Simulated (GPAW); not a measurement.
# The in-plane dielectric function of BiOCl with a bootstrap long-range exchange-correlation kernel

Bismuth oxychloride, BiOCl, crystallises in layers and grows as thin platelets, which serve as pearlescent pigment. Light falling straight on a platelet has its field in the layer plane, so its reflection depends on the in-plane dielectric function. The random-phase approximation (RPA) leaves out the attraction between the excited electron and its hole. A kernel $-\alpha/q^2$ restores part of it, and the question is how much this raises $\varepsilon$ at zero frequency and at a photon energy below the absorption edge. "Zero frequency" here means the electronic response with the ions held fixed.

## From the Dyson equation to a scalar formula

We use atomic units and take $q\to0$ in the layer plane, where tetragonal symmetry makes all directions equivalent. The response without the long-range Coulomb term is a matrix in the reciprocal-lattice vectors $\mathbf G$:

$$\bar\chi=\chi_0+\chi_0(\bar v+f_{xc})\bar\chi,\qquad \varepsilon=1-\frac{4\pi}{q^2}\bar\chi_{00}.$$

Here $\bar v$ is the Coulomb interaction with its $\mathbf G=0$ term removed. Multiplying by $\chi_0^{-1}$ from the left and $\bar\chi^{-1}$ from the right gives

$$\bar\chi^{-1}=\chi_0^{-1}-\bar v-f_{xc}=\bar\chi_{RPA}^{-1}-f_{xc},$$

and therefore $\bar\chi=\bar\chi_{RPA}+\bar\chi_{RPA}f_{xc}\bar\chi$.

The first approximation is to let the kernel act on the head, $\mathbf G=\mathbf G'=0$, alone. The double sum over lattice vectors then has one term:

$$\bar\chi_{00}=\bar\chi^{RPA}_{00}-\bar\chi^{RPA}_{00}\frac{\alpha}{q^2}\bar\chi_{00}
\quad\Rightarrow\quad
\frac{1}{\bar\chi_{00}}=\frac{1}{\bar\chi^{RPA}_{00}}+\frac{\alpha}{q^2}.$$

Inserting $\bar\chi^{RPA}_{00}=-q^2(\varepsilon_{RPA}-1)/4\pi$ cancels the powers of $q$:

$$\varepsilon-1=\frac{\varepsilon_{RPA}-1}{1-\dfrac{\alpha}{4\pi}(\varepsilon_{RPA}-1)}.$$

The local fields of the RPA are still fully contained in $\varepsilon_{RPA}$.

## Fixing the strength

The bootstrap condition, which is an assumption and not a consequence of the Dyson equation, sets $f_{xc}=\varepsilon^{-1}(0)/\chi_0(0)$. With $x_0=\varepsilon_{IP}(0)-1$ for independent particles, $\chi_0(0)=-q^2x_0/4\pi$, so

$$\frac{\alpha}{4\pi}=\frac{1}{\varepsilon(0)\,x_0}.$$

With $x=\varepsilon_{RPA}(0)-1$, the static formula becomes $(\varepsilon-1)(x_0\varepsilon-x)=x\,x_0\,\varepsilon$, or

$$x_0\varepsilon^2-(x+x_0+xx_0)\varepsilon+x=0.$$

At $\varepsilon=1$ the left side equals $-xx_0<0$, so one root lies on each side of 1. The larger one is the dielectric constant. Dividing the quadratic by $x_0\varepsilon$ gives the rise directly:

$$\delta\varepsilon=\varepsilon(0)-\varepsilon_{RPA}(0)=\frac{x}{x_0}\left(1-\frac1{\varepsilon(0)}\right).$$

For large $\varepsilon$ the rise thus tends to $x/x_0$, which is one unit only if local fields are negligible. Neglecting them in the kernel, $x_0\approx x$, reduces the quadratic to $(\varepsilon-1)^2=x\varepsilon$.

## Numbers for BiOCl

| quantity | symbol | value | unit | origin |
| --- | --- | --- | --- | --- |
| origin of the cell | $\text{cell}$ | measured (diffraction) | – | structure |
| k-point mesh of the calculation | $\mathbf{k}$ | 8×8×4 | – | setting of the run |
| cutoff for local fields | $E_{LF}$ | 60 | eV | setting of the run |
| Lorentzian broadening of the spectrum | $\eta$ | 0.1 | eV | setting of the run |
| least direct gap on the mesh, scissors shift included | $E_g^{dir}$ | 3.802 | eV | computed [1] |
| scissors shift in both calculations | $\Delta$ | 1 | eV | chosen condition |
| static RPA dielectric constant with local fields | $\varepsilon_{RPA}(0)$ | 5.865 | – | computed [2] |
| photon energy below the edge | $E_b$ | 2.663 | eV | chosen condition |
| RPA ε₁ there | $\varepsilon_{RPA}(E_b)$ | 6.816 | – | computed [2] |
| static constant without local fields (independent particles) | $\varepsilon_{IP}(0)$ | 6.316 | – | computed [2] |

[1] Computed: GPAW 26.7.0, DFT, LDA, plane-wave PAW (GPAW data sets), scalar-relativistic, bands on a dense mesh at fixed density.

[2] Computed: GPAW 26.7.0, DFT, LDA, plane-wave PAW (GPAW data sets), scalar-relativistic, linear-response TDDFT, optical limit.

The static susceptibilities are

$$x=5.865-1=4.865,\qquad x_0=6.316-1=5.316.$$

The simpler closure, $x_0\approx x$, gives

$$\varepsilon^{(1)}(0)=1+\frac{4.865}{2}+\sqrt{\frac{4.865^2}{4}+4.865}=6.716.$$

Keeping $x_0$, the linear coefficient is

$$b=4.865+5.316+4.865\times5.316=36.04,$$

and the larger root is

$$\varepsilon(0)=\frac{36.04+\sqrt{36.04^2-4\times4.865\times5.316}}{2\times5.316}=6.642.$$

The static rise is

$$\delta\varepsilon=6.642-5.865=0.777.$$

The formula for the rise confirms it in round numbers: $0.92\times0.85\approx0.78$.

The kernel strength, in atomic units, follows as

$$\alpha=\frac{4\pi}{6.642\times5.316}=0.356.$$

The same static $\alpha$ is now used at $E_b=2.663$ eV, in the blue. BiOCl has an indirect gap, but the optical-limit calculation contains only vertical transitions, so its edge is the direct gap of 3.802 eV. This far below it we use the real part of $\varepsilon_{RPA}$ alone:

$$\varepsilon(E_b)=1+\frac{6.816-1}{1-0.356\times(6.816-1)/4\pi}=7.963.$$

The rise here is $7.963-6.816=1.147$, larger than at zero frequency because, for a weak kernel, the rise grows roughly as the square of $\varepsilon_{RPA}-1$. The refractive index that follows from this model is

$$n(E_b)=\sqrt{7.963}=2.822,$$

of which the kernel contributes about 0.2. No measured index stands beside this number. It shows what the kernel does to the RPA result and should not be taken as the index of a real platelet or used to predict its reflection.

A bound exciton would appear as a pole below the edge, where the denominator vanishes. That requires

$$\varepsilon_c=1+\frac{4\pi}{0.356}=36.3,$$

more than five times the RPA value at $E_b$. Since $\varepsilon_{RPA}$ stays finite at a three-dimensional band edge, we expect no bound state from so weak a kernel.

| step | symbol | value | unit |
| --- | --- | --- | --- |
| static RPA susceptibility | $x$ | 4.865 | – |
| independent-particle susceptibility | $x_0$ | 5.316 | – |
| static constant, bootstrap with ε₀ ≈ ε_RPA | $\varepsilon^{(1)}(0)$ | 6.716 | – |
| linear coefficient of the quadratic | $b$ | 36.04 | – |
| static constant, bootstrap with ε₀ kept | $\varepsilon(0)$ | 6.642 | – |
| strength of the kernel | $\alpha$ | 0.356 | – |
| rise over the RPA | $\delta\varepsilon$ | 0.777 | – |
| ε₁ at the chosen energy with the kernel | $\varepsilon(E_b)$ | 7.963 | – |
| refractive index there | $n(E_b)$ | 2.822 | – |
| RPA ε₁ needed for a bound exciton | $\varepsilon_c$ | 36.3 | – |

## Against the full matrix solution

| quantity | estimate | reference | unit | estimate less reference |
| --- | --- | --- | --- | --- |
| static constant, against the full matrix solution with the kernel on all reciprocal-lattice vectors | 6.642 | 6.652 (a) | – | −0.010 (−0.2 %) |
| static constant with ε₀ ≈ ε_RPA, same reference | 6.716 | 6.652 (a) | – | +0.064 (+1.0 %) |
| rise over the RPA | 0.777 | 0.787 (a) | – | −0.010 (−1.3 %) |
| ε₁ below the edge | 7.963 | 7.976 (a) | – | −0.013 (−0.2 %) |

(a) Full calculation, as in [2].

The reference is a calculation with the same kind of kernel on all reciprocal-lattice vectors, not a measurement. It tests the restriction to the head. It does not test the LDA bands, the scissors shift or the bootstrap condition, which both sides share, so the small differences in the table are not errors against real BiOCl. Most of $\varepsilon$ is already present in the RPA input, so the fair measure is the static rise, which comes out 1.3 % too small.

A rough argument gives a miss of this sign and size. If the kernel has the form $-\alpha/G^2$ at finite $\mathbf G$, it multiplies the Coulomb interaction there by $1-\alpha/4\pi$, a reduction of about 3 %. Local fields lower the static constant by $6.316-5.865=0.451$. Weakening them by 3 % returns about 0.01, as much as the head-only formula lacks. The form of the kernel at finite $\mathbf G$ is assumed here and was not examined separately, so the agreement makes this cause plausible but does not establish it. The small deficit at $E_b$ has the same sign.

The simpler closure errs the other way, by 0.064, or about 8 % of the rise. It puts the smaller $x$ in place of $x_0$ and so makes the kernel too strong. Local fields in BiOCl are large enough that the two constants should be kept apart.

Within the bootstrap formula, the static rise is insensitive to small errors from the LDA bands and the chosen scissors shift, provided they leave $x/x_0$ nearly unchanged. At fixed $x/x_0$ its derivative with respect to $\varepsilon(0)$ is $(x/x_0)/\varepsilon(0)^2$, about 0.02. A change of 0.5 in the dielectric constant therefore moves the rise by only about 0.01. This is a trial size; the actual error of the dielectric constant is not determined here and may be much larger. The same insensitivity limits what the rise says about BiOCl: the bootstrap condition gives nearly this value to any insulator with similar $\varepsilon$ and local fields, whatever its actual electron-hole binding. The index at $E_b$, by contrast, depends directly on $\varepsilon_{RPA}$ there. At fixed $\alpha$ the formula even enlarges an error in that input, so an input error as large as the rise at $E_b$ would outweigh the whole effect of the kernel. The close agreement with the full matrix solution gives no protection against it.

## Range of validity

- **Input.** The calculations are scalar-relativistic and leave out spin-orbit coupling, which is strong in bismuth. It splits the bismuth p states that form the lower conduction bands, and a rigid scissors shift cannot imitate this. The shift itself was chosen, and only one k-point mesh is shown, so convergence with the mesh is not demonstrated. The absolute values of $\varepsilon$ and $n$ carry all these uncertainties.
- **Coupling.** As a stand-in for the full matrix solution, the head-only formula is reliable while the kernel's effect on local fields is small beside the rise. As $(\alpha/4\pi)(\varepsilon_{RPA}-1)$ approaches one, small errors in the input are strongly amplified. With stronger local fields the full matrix must be solved.
- **Photon energy.** It serves between the lattice vibrations and the absorption edge. Below the vibrations, the ions of this polar crystal add their own polarisation. Near and above the edge $\varepsilon$ is complex, and a series of bound excitons needs the Bethe–Salpeter equation, since one static $\alpha$ cannot produce it.
- **Temperature.** The electronic occupations are those of the ground state, which is safe while the thermal energy is far below the gap. Heating acts mainly through the gap and the lattice, which change $\varepsilon_{RPA}$, and through phonon-assisted absorption across the indirect gap.
- **Doping.** Free carriers add a metallic response at low frequency. As the static $\varepsilon$ and $x_0$ diverge, the bootstrap $\alpha$ goes to zero and the RPA returns.
- **Size.** The platelet must be many layers thick. For a few layers the bulk dielectric constant loses its meaning, and a sheet polarisability with the two-dimensional Coulomb interaction takes its place.

Measured cost of this study's runs, whether or not they are used above (GPAW, LDA, BiClO, 6 atoms, cutoff 450 eV), on shared hosts:

| run | k-mesh | local-field cutoff | hardware | wall time |
| --- | --- | --- | --- | --- |
| SCF | 6×6×3 | – | 1 thread of Arm Neoverse V1 | 30 s |
| SCF | 6×6×3 | – | 1 thread of Intel Xeon 6975P-C (Granite Rapids) | 14 s |
| states at fixed density | 8×8×4 | – | 1 thread of Arm Neoverse V1 | 3.9 min |
| dielectric function | 8×8×4 | 60 eV | 1 thread of Intel Xeon 6975P-C (Granite Rapids) | 20 s |
| dielectric function | 8×8×4 | 60 eV | 1 thread of Arm Neoverse V1 | 36 s |

Each time is that of one step. Some steps read the files of earlier runs, which need not all be listed here.

[Starting structures of one or more of these runs were taken from the Crystallography Open Database.]
